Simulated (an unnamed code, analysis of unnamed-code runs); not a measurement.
# Calculated records

### SrAl2S4 (Cccm), nudged elastic band: H turning about S (q = +1)

The cell holds 57 atoms: 8 Sr, 16 Al, 32 S and 1 H. Cell: a = 14.695 Å, b = 11.978 Å, c = 11.937 Å, α = 75.8°, β = 52.2°, γ = 52.0°. It derives from SrAl2S4 (space group Cccm). Nearest the centre at fractional (0.386, 0.483, 0.864): S54 at 0.71 Å, H57 at 1.54 Å, Al14 at 1.83 Å, Al12 at 2.61 Å, S48 at 3.18 Å, S49 at 3.18 Å, S30 at 3.20 Å, Sr6 at 3.24 Å. The cell carries charge +1.

| Quantity | Value |
| --- | --- |
| method | plane-wave PAW DFT, PBEsol; relaxation of all atoms of a defect supercell at fixed charge in a uniform background (and 3 further levels or steps) |
| program | unnamed code and analysis of the unnamed code runs 0.2.0 |
| settings of one run | cutoff 420 eV, 1×1×1 k-mesh, hop length ideal 2.35252 Å |
| cost | 6 runs, 17 min in all on 4 threads of Arm Neoverse V2, shared host (the runs of this entry) |
| notes | The cell carries charge +1 in a uniform background. One k-point samples the zone, so gaps and level spacings can miss the band edges. |
| barrier forward | 0.03 eV |
| barrier backward | 0.00 eV |
| end less start | 0.03 eV |
| hop length | 1.44 Å |
| band iterations, as the log counts them | 4 |
| barrier from single points, PBEsol, denser k-mesh | 0.03 eV |

The top of the band lies 0.03 eV above the start and 0.00 eV above the end. For hydrogen, zero-point energy and tunnelling change the rate much, so no rate follows from this barrier alone.

[Hosts, paths, dates, database ids (printed as entryN), source tags and the programs' standing remarks are cut or masked in the printed files.]
